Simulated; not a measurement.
# GdSi2: parallel and opposed starts

Wanted: the moments of GdSi2 and the energy of each order that was tried.

Method: PBE; plane-wave spin-polarised DFT, collinear, default PAW files, self-consistent single point.

Report form: the programs' logs are mostly left out.

In doubt: couplings from runs with rigid moments are approximate, which bears on exchange couplings and what follows from them.

## Step 1: The starting structure

It takes space group P6/mmm (No. 191, hexagonal). Conventional cell: a = 4.059 Å, b = 4.059 Å, c = 4.071 Å, α = 90.00°, β = 90.00°, γ = 120.00°. Nearest to Gd lie 12 Si at 3.10 Å. Nearest to Si lie 3 Si at 2.34 Å and 6 Gd at 3.10 Å. Farther neighbours are not listed.

As a file:

```cif
data_structure
_symmetry_space_group_name_H-M 'P 1'
_symmetry_Int_Tables_number 1
_cell_length_a 4.0593
_cell_length_b 4.0593
_cell_length_c 4.0715
_cell_angle_alpha 90.000
_cell_angle_beta 90.000
_cell_angle_gamma 120.000
_cell_volume 58.10
loop_
_atom_site_label
_atom_site_type_symbol
_atom_site_fract_x
_atom_site_fract_y
_atom_site_fract_z
_atom_site_occupancy
Gd1 Gd 0.00000 0.00000 0.00000 1
Si2 Si 0.66667 0.33333 0.50000 1
Si3 Si 0.33333 0.66667 0.50000 1
```

## Step 2: Start 1: ferro +

A self-consistent run from these starting moments shows which magnetic state they lead to.

All moments start parallel, the simplest order.

The input, input.yaml:

```yaml
crystal:
  lattice:
    - [4.0593057695, 0.0, 0.0]
    - [-2.0296528848, 3.5154619181, 0.0]
    - [0.0, 0.0, 4.07149625]
  atoms:
    - { symbol: Gd, position: [0.0, 0.0, 0.0], spin: 7.0 }
    - { symbol: Si, position: [0.66666667, 0.33333333, 0.5] }
    - { symbol: Si, position: [0.33333333, 0.66666667, 0.5] }
magnetization:
  spin_polarized: true
kpoints:
  mp_grid: { grid: [12, 12, 12] }
hamiltonian:
  xc: pbe
scf:
  occupations: { method: fermi_dirac, width: 0.05 }
checkpoint:
  write: ground.run
  compress: false
  write_wavefunctions: false
  write_every: 100000
```

Command:

```console
> dft run input.yaml --threads 2 --pin off --max-ram 5120MiB --backend cpu --events-out ev --progress --plain --runs-dir out
```

It took 13 s on 2 threads of Arm Neoverse V1, shared host; peak memory 0.54 GiB; 25 s of CPU time.

Site moment by atom:

```tsv
atom	site moment (μB)
Gd1	6.86
Si2	-0.04
Si3	-0.04
```

The run ends ferromagnetic, with moments up to 6.86 μB.

## Step 3: Run 2 (antiferro q=(0,1/2,1/2) +−)

Wavevectors q are in fractions of the reciprocal vectors of the first cell as typed.

Opposed moments come next; the k mesh has the same density, so that energies compare.

This order needs a doubled cell of 6 atoms.

input.yaml, the sections that differ from step 2:

```yaml
crystal:
  lattice:
    - [4.0593057695, 0.0, 0.0]
    - [-4.0593057696, 7.0309238362, 0.0]
    - [-2.0296528848, 3.5154619181, 4.07149625]
  atoms:
    - { symbol: Gd, position: [0.0, 0.0, 0.0], spin: 7.0 }
    - { symbol: Gd, position: [0.0, 0.5, 0.0], spin: -7.0 }
    - { symbol: Si, position: [0.66666667, 0.916666665, 0.5] }
    - { symbol: Si, position: [0.66666667, 0.416666665, 0.5] }
    - { symbol: Si, position: [0.33333333, 0.083333335, 0.5] }
    - { symbol: Si, position: [0.33333333, 0.583333335, 0.5] }
kpoints:
  mp_grid: { grid: [12, 6, 12] }
# magnetization, hamiltonian, scf, checkpoint: as in step 2
```

Wall time 39 s (2 threads); peak memory 1.1 GiB.

Site moment by atom:

```tsv
atom	site moment (μB)
Gd1	6.91
Gd2	-6.91
Si3	0.00
Si4	0.00
Si5	0.00
Si6	0.00
```

The run ends antiferromagnetic, with moments up to 6.91 μB, 1.13 meV an atom below the first run in free energy.

## Step 4: Start 3: antiferro q=(0,0,1/2) +−

The density is converged from the given moments; the state reached depends on that start.

This order needs a doubled cell of 6 atoms.

This run holds the same structure in another cell (b 8.119 → 4.059 Å, c 5.749 → 8.143 Å, α 45.1 → 90.0°, β 110.7 → 90.0°).

input.yaml, the sections that differ from step 3:

```yaml
crystal:
  lattice:
    - [4.0593057695, 0.0, 0.0]
    - [-2.0296528848, 3.5154619181, 0.0]
    - [0.0, 0.0, 8.1429925]
  atoms:
    - { symbol: Gd, position: [0.0, 0.0, 0.0], spin: 7.0 }
    - { symbol: Gd, position: [0.0, 0.0, 0.5], spin: -7.0 }
    - { symbol: Si, position: [0.66666667, 0.33333333, 0.25] }
    - { symbol: Si, position: [0.66666667, 0.33333333, 0.75] }
    - { symbol: Si, position: [0.33333333, 0.66666667, 0.25] }
    - { symbol: Si, position: [0.33333333, 0.66666667, 0.75] }
kpoints:
  mp_grid: { grid: [12, 12, 6] }
# magnetization, hamiltonian, scf, checkpoint: as in step 3
```

Run time: 18 s. Hardware: 2 threads; peak memory 0.72 GiB; 35 s of CPU time.

Site moment by atom:

```tsv
atom	site moment (μB)
Gd1	6.95
Gd2	-6.95
Si3	0.00
Si4	0.00
Si5	0.00
Si6	0.00
```

The run ends antiferromagnetic, with moments up to 6.95 μB, 15.5 meV an atom below the first run in free energy.

## Step 5: Start 4: antiferro q=(0,1/2,0) +−

This order needs a doubled cell of 6 atoms.

This run holds the same structure in another cell (b 4.059 → 8.119 Å, c 8.143 → 4.071 Å).

input.yaml, the sections that differ from step 4:

```yaml
crystal:
  lattice:
    - [4.0593057695, 0.0, 0.0]
    - [-4.0593057696, 7.0309238362, 0.0]
    - [0.0, 0.0, 4.07149625]
  atoms:
    - { symbol: Gd, position: [0.0, 0.0, 0.0], spin: 7.0 }
    - { symbol: Gd, position: [0.0, 0.5, 0.0], spin: -7.0 }
    - { symbol: Si, position: [0.66666667, 0.166666665, 0.5] }
    - { symbol: Si, position: [0.66666667, 0.666666665, 0.5] }
    - { symbol: Si, position: [0.33333333, 0.333333335, 0.5] }
    - { symbol: Si, position: [0.33333333, 0.833333335, 0.5] }
kpoints:
  mp_grid: { grid: [12, 6, 12] }
# magnetization, hamiltonian, scf, checkpoint: as in step 4
```

Run time: 44 s. Hardware: 2 threads; peak memory 1.1 GiB.

The run ends antiferromagnetic, with moments up to 6.92 μB, 2.58 meV an atom below the first run in free energy.

## Step 6: Energies of the orders

Lowest of the starts tried; no proof of the ground state. Ranking, by row:

```tsv
typed order	final state	order kept	energy over the lowest (meV an atom)	energy (meV a magnetic atom)	largest moment (μB)	net moment (μB a cell)	atoms
antiferro q=(0,0,1/2) +-	antiferromagnetic	yes	0	0	6.947	0	6
antiferro q=(0,1/2,0) +-	antiferromagnetic	yes	12.93	38.8	6.918	0	6
antiferro q=(0,1/2,1/2) +-	antiferromagnetic	yes	14.39	43.16	6.906	0	6
ferro +	ferromagnetic	yes	15.52	46.55	6.856	6.733	3
```

## Step 7: Check by the couplings

Couplings from a run on the lowest state (rigid moments), the nearest shells, then any above a tenth of the largest J:

```tsv
pair	distance (Å)	mean J (meV)	range within the shell (meV)
Gd–Gd	4.06	0.937	0
Gd–Gd	4.07	-1.20	0
Gd–Gd	5.75	-0.962	0
Gd–Gd	7.03	0.161	0
Gd–Gd	8.12	-0.0976	0.16
Gd–Gd	8.14	0.195	0
Gd–Gd	9.08	-0.126	0
Gd–Gd	9.10	0.0483	0
```

With E = −Σ J e·e over ordered pairs, summed pair by pair out to 10.76 Å, the orders cost (meV a magnetic atom):

```tsv
typed order	self-consistent	from the couplings
antiferro q=(0,0,1/2) +-	0.0	0.0
antiferro q=(0,1/2,0) +-	38.8	27.4
antiferro q=(0,1/2,1/2) +-	43.2	28.4
ferro +	46.5	34.5
```

## Step 8: Results

* lowest state found: antiferromagnetic (typed antiferro q=(0,0,1/2) +−)
* largest site moment in that state: 6.95 μB
* net moment a cell in that state: 0 μB
* next state: antiferromagnetic, 38.8 meV a magnetic atom higher

In words: Of the runs that finished, the antiferromagnetic state from the start «antiferro q=(0,0,1/2) +−» lies lowest, with moments up to 6.95 μB, 39 meV a magnetic atom below the next, another antiferromagnetic state. The moments on Gd change by no more than 2 % between the orders, so they keep their size. The couplings rank the orders as the self-consistent runs do; the largest miss is 14.7 meV, on an order at 43.2 meV.

Caveats: Only free energies at a smearing of 0.05 eV are compared; with states at the Fermi level the differences shift at zero width. Only 4 distinct end states were reached, which is no proof of the ground state: further patterns and wavevectors are not in the ranking. The cell is a computed entry of a database, at its computed volume; whether it is the phase that this substance takes at low temperature was not checked, so the results belong to this structure alone. Without a U the 4f levels lie too near the Fermi level, which distorts moments, couplings and any orbital moment. The 4f shell is half filled, so it carries no orbital moment to first order.

[Logs and program files are shortened in this print: banners, set-up blocks, solver, clock and traceback lines can be left out without a mark of their own.]

[Logs are printed without paths, hosts, clocks, repeated set-up lines and the standing remarks that a program may print on its own settings, such as how far it seeks lower states.]

[Hosts, paths, dates, database ids (printed as entryN), source tags and the programs' standing remarks are cut or masked in the printed files.]

[Where a cell is said to come from a database of computed structures, the database is the Materials Project.]
